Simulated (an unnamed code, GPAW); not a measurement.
# How ZnH2S2 (model structure) absorbs and reflects light, part 3 of 3

Wanted: where ZnH2S2 (model structure) starts to absorb, how strongly, and its refractive index. The structure is a model built here, which may or may not match a known phase. It was built so: All Mn replaced by Zn and O replaced by S in the P-3m1 structure of MnH2O2. The cell is first relaxed with the unnamed code.

GPAW 26.7.0; DFT, revPBE, plane-wave PAW (GPAW data sets), scalar-relativistic, RPA, optical limit.

So far. Step 3 (Ground state): There is a gap, 2.25 eV on this mesh (points off the mesh can give less), so no carriers' term is needed.

## Step 5: Dielectric function, RPA (continued)

The Im ε has structure finer than the step of the table below, so its rows give means over 1 eV, whole bins alone (the curve runs from 0 to 23.2 eV). Peaks (eV: height): E ∥ x 5.3: 5.73, 7.0: 3.97; E ∥ z 8.6: 2.21, 12.9: 2.62.

Values under the direct gap are tails of Lorentzian lines. Im ε against photon energy; means over each step:

| photon energy (eV) | E ∥ x | E ∥ z |
| --- | --- | --- |
| 1 | 0.0436 | 0.00699 |
| 2 | 0.159 | 0.0164 |
| 3 | 1.03 | 0.0416 |
| 4 | 2.24 | 0.143 |
| 5 | 4.37 | 0.437 |
| 6 | 3.43 | 0.737 |
| 7 | 3.45 | 1.20 |
| 8 | 2.58 | 1.68 |
| 9 | 2.13 | 2.00 |
| 10 | 1.72 | 1.85 |
| 11 | 1.40 | 2.10 |
| 12 | 1.10 | 2.40 |
| 13 | 1.04 | 2.47 |
| 14 | 0.941 | 1.82 |
| 15 | 0.639 | 1.47 |
| 16 | 0.481 | 1.02 |
| 17 | 0.478 | 0.637 |
| 18 | 0.450 | 0.556 |
| 19 | 0.401 | 0.510 |
| 20 | 0.354 | 0.467 |
| 21 | 0.311 | 0.374 |
| 22 | 0.273 | 0.323 |

Table of Re ε by photon energy:

| photon energy (eV) | E ∥ x | E ∥ z |
| --- | --- | --- |
| 0 | 3.75 | 2.37 |
| 1 | 3.85 | 2.38 |
| 2 | 4.24 | 2.44 |
| 3 | 4.92 | 2.56 |
| 4 | 5.11 | 2.76 |
| 5 | 4.39 | 2.93 |
| 6 | 1.29 | 3.01 |
| 7 | 1.02 | 2.97 |
| 8 | 0.587 | 2.94 |
| 9 | 0.369 | 2.08 |
| 10 | 0.284 | 2.14 |
| 11 | 0.107 | 1.72 |
| 12 | 0.323 | 1.54 |
| 13 | 0.347 | 0.530 |
| 14 | 0.182 | 0.121 |
| 15 | 0.232 | 0.0565 |
| 16 | 0.367 | -0.125 |
| 17 | 0.506 | 0.0941 |
| 18 | 0.512 | 0.308 |
| 19 | 0.531 | 0.373 |
| 20 | 0.552 | 0.383 |
| 21 | 0.554 | 0.405 |
| 22 | 0.610 | 0.429 |
| 23 | 0.646 | 0.500 |

The reflectivity at normal incidence has structure finer than the step of the table below, so its rows give means over 1 eV, whole bins alone (the curve runs from 0 to 23.2 eV). Peaks (eV: height): E ∥ x 5.4: 26.7, 7.1: 23.6, 14.1: 13.0; E ∥ z 8.5: 11.9, 13.2: 18.5, 16.2: 20.8.

Table of reflectivity at normal incidence by photon energy; means over each step:

| photon energy (eV) | E ∥ x (%) | E ∥ z (%) |
| --- | --- | --- |
| 1 | 10.6 | 4.58 |
| 2 | 12.1 | 4.82 |
| 3 | 15.0 | 5.32 |
| 4 | 17.1 | 6.21 |
| 5 | 22.4 | 7.18 |
| 6 | 18.7 | 8.03 |
| 7 | 20.7 | 8.98 |
| 8 | 17.9 | 10.3 |
| 9 | 17.5 | 10.4 |
| 10 | 15.6 | 9.65 |
| 11 | 15.2 | 11.0 |
| 12 | 11.6 | 13.2 |
| 13 | 10.4 | 17.5 |
| 14 | 12.6 | 17.9 |
| 15 | 10.8 | 17.3 |
| 16 | 6.94 | 20.2 |
| 17 | 4.56 | 14.9 |
| 18 | 4.30 | 8.98 |
| 19 | 3.78 | 7.26 |
| 20 | 3.19 | 6.72 |
| 21 | 2.78 | 5.57 |
| 22 | 2.13 | 4.79 |

The refractive index n and extinction k by photon energy:

| photon energy (eV) | n, E ∥ x | k, E ∥ x | n, E ∥ z | k, E ∥ z |
| --- | --- | --- | --- | --- |
| 0 | 1.94 | 0 | 1.54 | 0 |
| 2 | 2.06 | 0.0331 | 1.56 | 0.00513 |
| 4 | 2.31 | 0.457 | 1.66 | 0.0371 |
| 6 | 1.53 | 1.02 | 1.75 | 0.200 |
| 8 | 1.29 | 1.04 | 1.77 | 0.454 |
| 10 | 1.01 | 0.863 | 1.57 | 0.579 |
| 12 | 0.847 | 0.629 | 1.48 | 0.812 |
| 14 | 0.756 | 0.625 | 0.986 | 0.923 |
| 16 | 0.698 | 0.346 | 0.675 | 0.762 |
| 18 | 0.772 | 0.291 | 0.686 | 0.404 |
| 20 | 0.776 | 0.223 | 0.707 | 0.341 |
| 22 | 0.800 | 0.171 | 0.696 | 0.235 |

Values under the direct gap are tails of Lorentzian lines. The loss function −Im 1/ε at q → 0 by energy loss; read off at these points:

| energy loss (eV) | E ∥ x | E ∥ z |
| --- | --- | --- |
| 0.0 | 0 | 0 |
| 1.0 | 0.00283 | 0.00122 |
| 2.0 | 0.00758 | 0.00269 |
| 3.0 | 0.0386 | 0.00592 |
| 4.0 | 0.0690 | 0.0162 |
| 5.0 | 0.114 | 0.0515 |
| 6.0 | 0.274 | 0.0729 |
| 7.0 | 0.237 | 0.118 |
| 8.0 | 0.357 | 0.143 |
| 9.0 | 0.435 | 0.240 |
| 10.0 | 0.557 | 0.231 |
| 11.0 | 0.702 | 0.284 |
| 12.0 | 0.860 | 0.295 |
| 13.0 | 0.886 | 0.372 |
| 14.0 | 1.02 | 0.547 |
| 15.0 | 1.39 | 0.653 |
| 15.4 | 1.41 | 0.729 |
| 16.0 | 1.31 | 0.959 |
| 17.0 | 0.989 | 1.55 |
| 17.2 | 1.000 | 1.60 |
| 18.0 | 0.969 | 1.38 |
| 19.0 | 0.902 | 1.28 |
| 20.0 | 0.817 | 1.27 |
| 21.0 | 0.767 | 1.23 |
| 22.0 | 0.612 | 1.12 |
| 23.0 | 0.511 | 0.815 |

From ε follow the optical constants at some laser and lamp lines:

| wavelength (nm) | n x | k x | R (%) x | 1/α x | n z | k z | R (%) z | 1/α z |
| --- | --- | --- | --- | --- | --- | --- | --- | --- |
| 1550 | 1.95 | 0.008 | 10.4 | 15 µm | 1.54 | 0.002 | 4.5 | 70 µm |
| 1064 | 1.97 | 0.013 | 10.7 | 6.5 µm | 1.55 | 0.003 | 4.6 | 32 µm |
| 633 | 2.05 | 0.031 | 11.9 | 1.6 µm | 1.56 | 0.005 | 4.8 | 10 µm |
| 450 | 2.22 | 0.166 | 14.5 | 215 nm | 1.59 | 0.009 | 5.2 | 3.9 µm |
| 365 | 2.23 | 0.349 | 15.5 | 83 nm | 1.62 | 0.020 | 5.6 | 1.5 µm |
| 308 | 2.31 | 0.471 | 17.4 | 52 nm | 1.66 | 0.038 | 6.2 | 639 nm |
| 193 | 1.70 | 0.921 | 16.4 | 17 nm | 1.78 | 0.277 | 8.8 | 55 nm |

Below the direct gap, k and the depth come from the tails of the Lorentzian lines, not from transitions.

Rows near the edge hang on the gap, which this functional as a rule makes too small, and phonon-assisted absorption is left out.

At 1064 nm the birefringence n(z) − n(x) is -0.426: the crystal is uniaxial negative at this level.

## Step 6: Results

```
electronic dielectric constant ε∞, mean over x, y and z (by symmetry where fewer were run) (RPA) : 3.29
main peak of Im epsilon, first axis                                                              : 5.32 eV
centre of weight of the strongest loss peak in the window, first axis                            : 15.9 eV
```

What this shows: At this level (revPBE, RPA) ZnH2S2 has a mean ε∞ = 3.29 and n = 1.95 at 1550 nm (E ∥ x), and Im ε peaks at 5.3 eV (E ∥ x). The cell grew by 61.5 % in volume. On the mesh the gap is 2.25 eV and the least direct gap 2.59 eV, so on this mesh the band edges lie at different points. Local fields change the static value along x from 4.16 to 3.75 (-10 %). Distinct maxima of Im ε, read by a parabola through the highest points, lie at 5.32 eV (5.7) and 6.98 eV (4.0) for E ∥ x. The static values by axis are 3.75 (x), 2.37 (z). At 1064 nm the birefringence n(z) − n(x) is -0.426: the crystal is uniaxial negative at this level. Excitons and phonon-assisted transitions are missing; revPBE gaps are as a rule too small, which pulls the onset down and ε∞ up. The sum runs over mesh points, so small or evenly spaced maxima can still be ripples of the mesh. The curves end at 23 eV, about where the summed bands run out. The cell grew by 61 % in the relaxation, which can come from the guessed start or, where layers or molecules are weakly bound, from the missing dispersion term; a larger cell lowers ε. In this version of GPAW the matrix elements of the optical limit are incomplete, which can lower ε − 1 by up to a tenth where first-row anions or d states rule, and shift it by more in d metals.

Wall times in the study that this comes from, which may hold more runs than are used here (revPBE, ZnH2S2, 5 atoms), all on 1 thread of AMD EPYC 9R45 (Zen 5), shared host:

| program | run | k-mesh | cutoff | local-field cutoff | wall time |
| --- | --- | --- | --- | --- | --- |
| unnamed code | cell relaxation | 7×7×5 | 420 eV | – | 39 s |

Each time is that of one step. Some steps read the files of earlier runs, which need not all be listed here.

[Machine, clock and banner lines and Python warnings are left out of the logs.]

[Logs are printed without paths, hosts, clocks, repeated set-up lines and the standing remarks that a program may print on its own settings, such as how far it seeks lower states.]

[Hosts, paths, dates, database ids (printed as entryN), source tags and the programs' standing remarks are cut or masked in the printed files.]
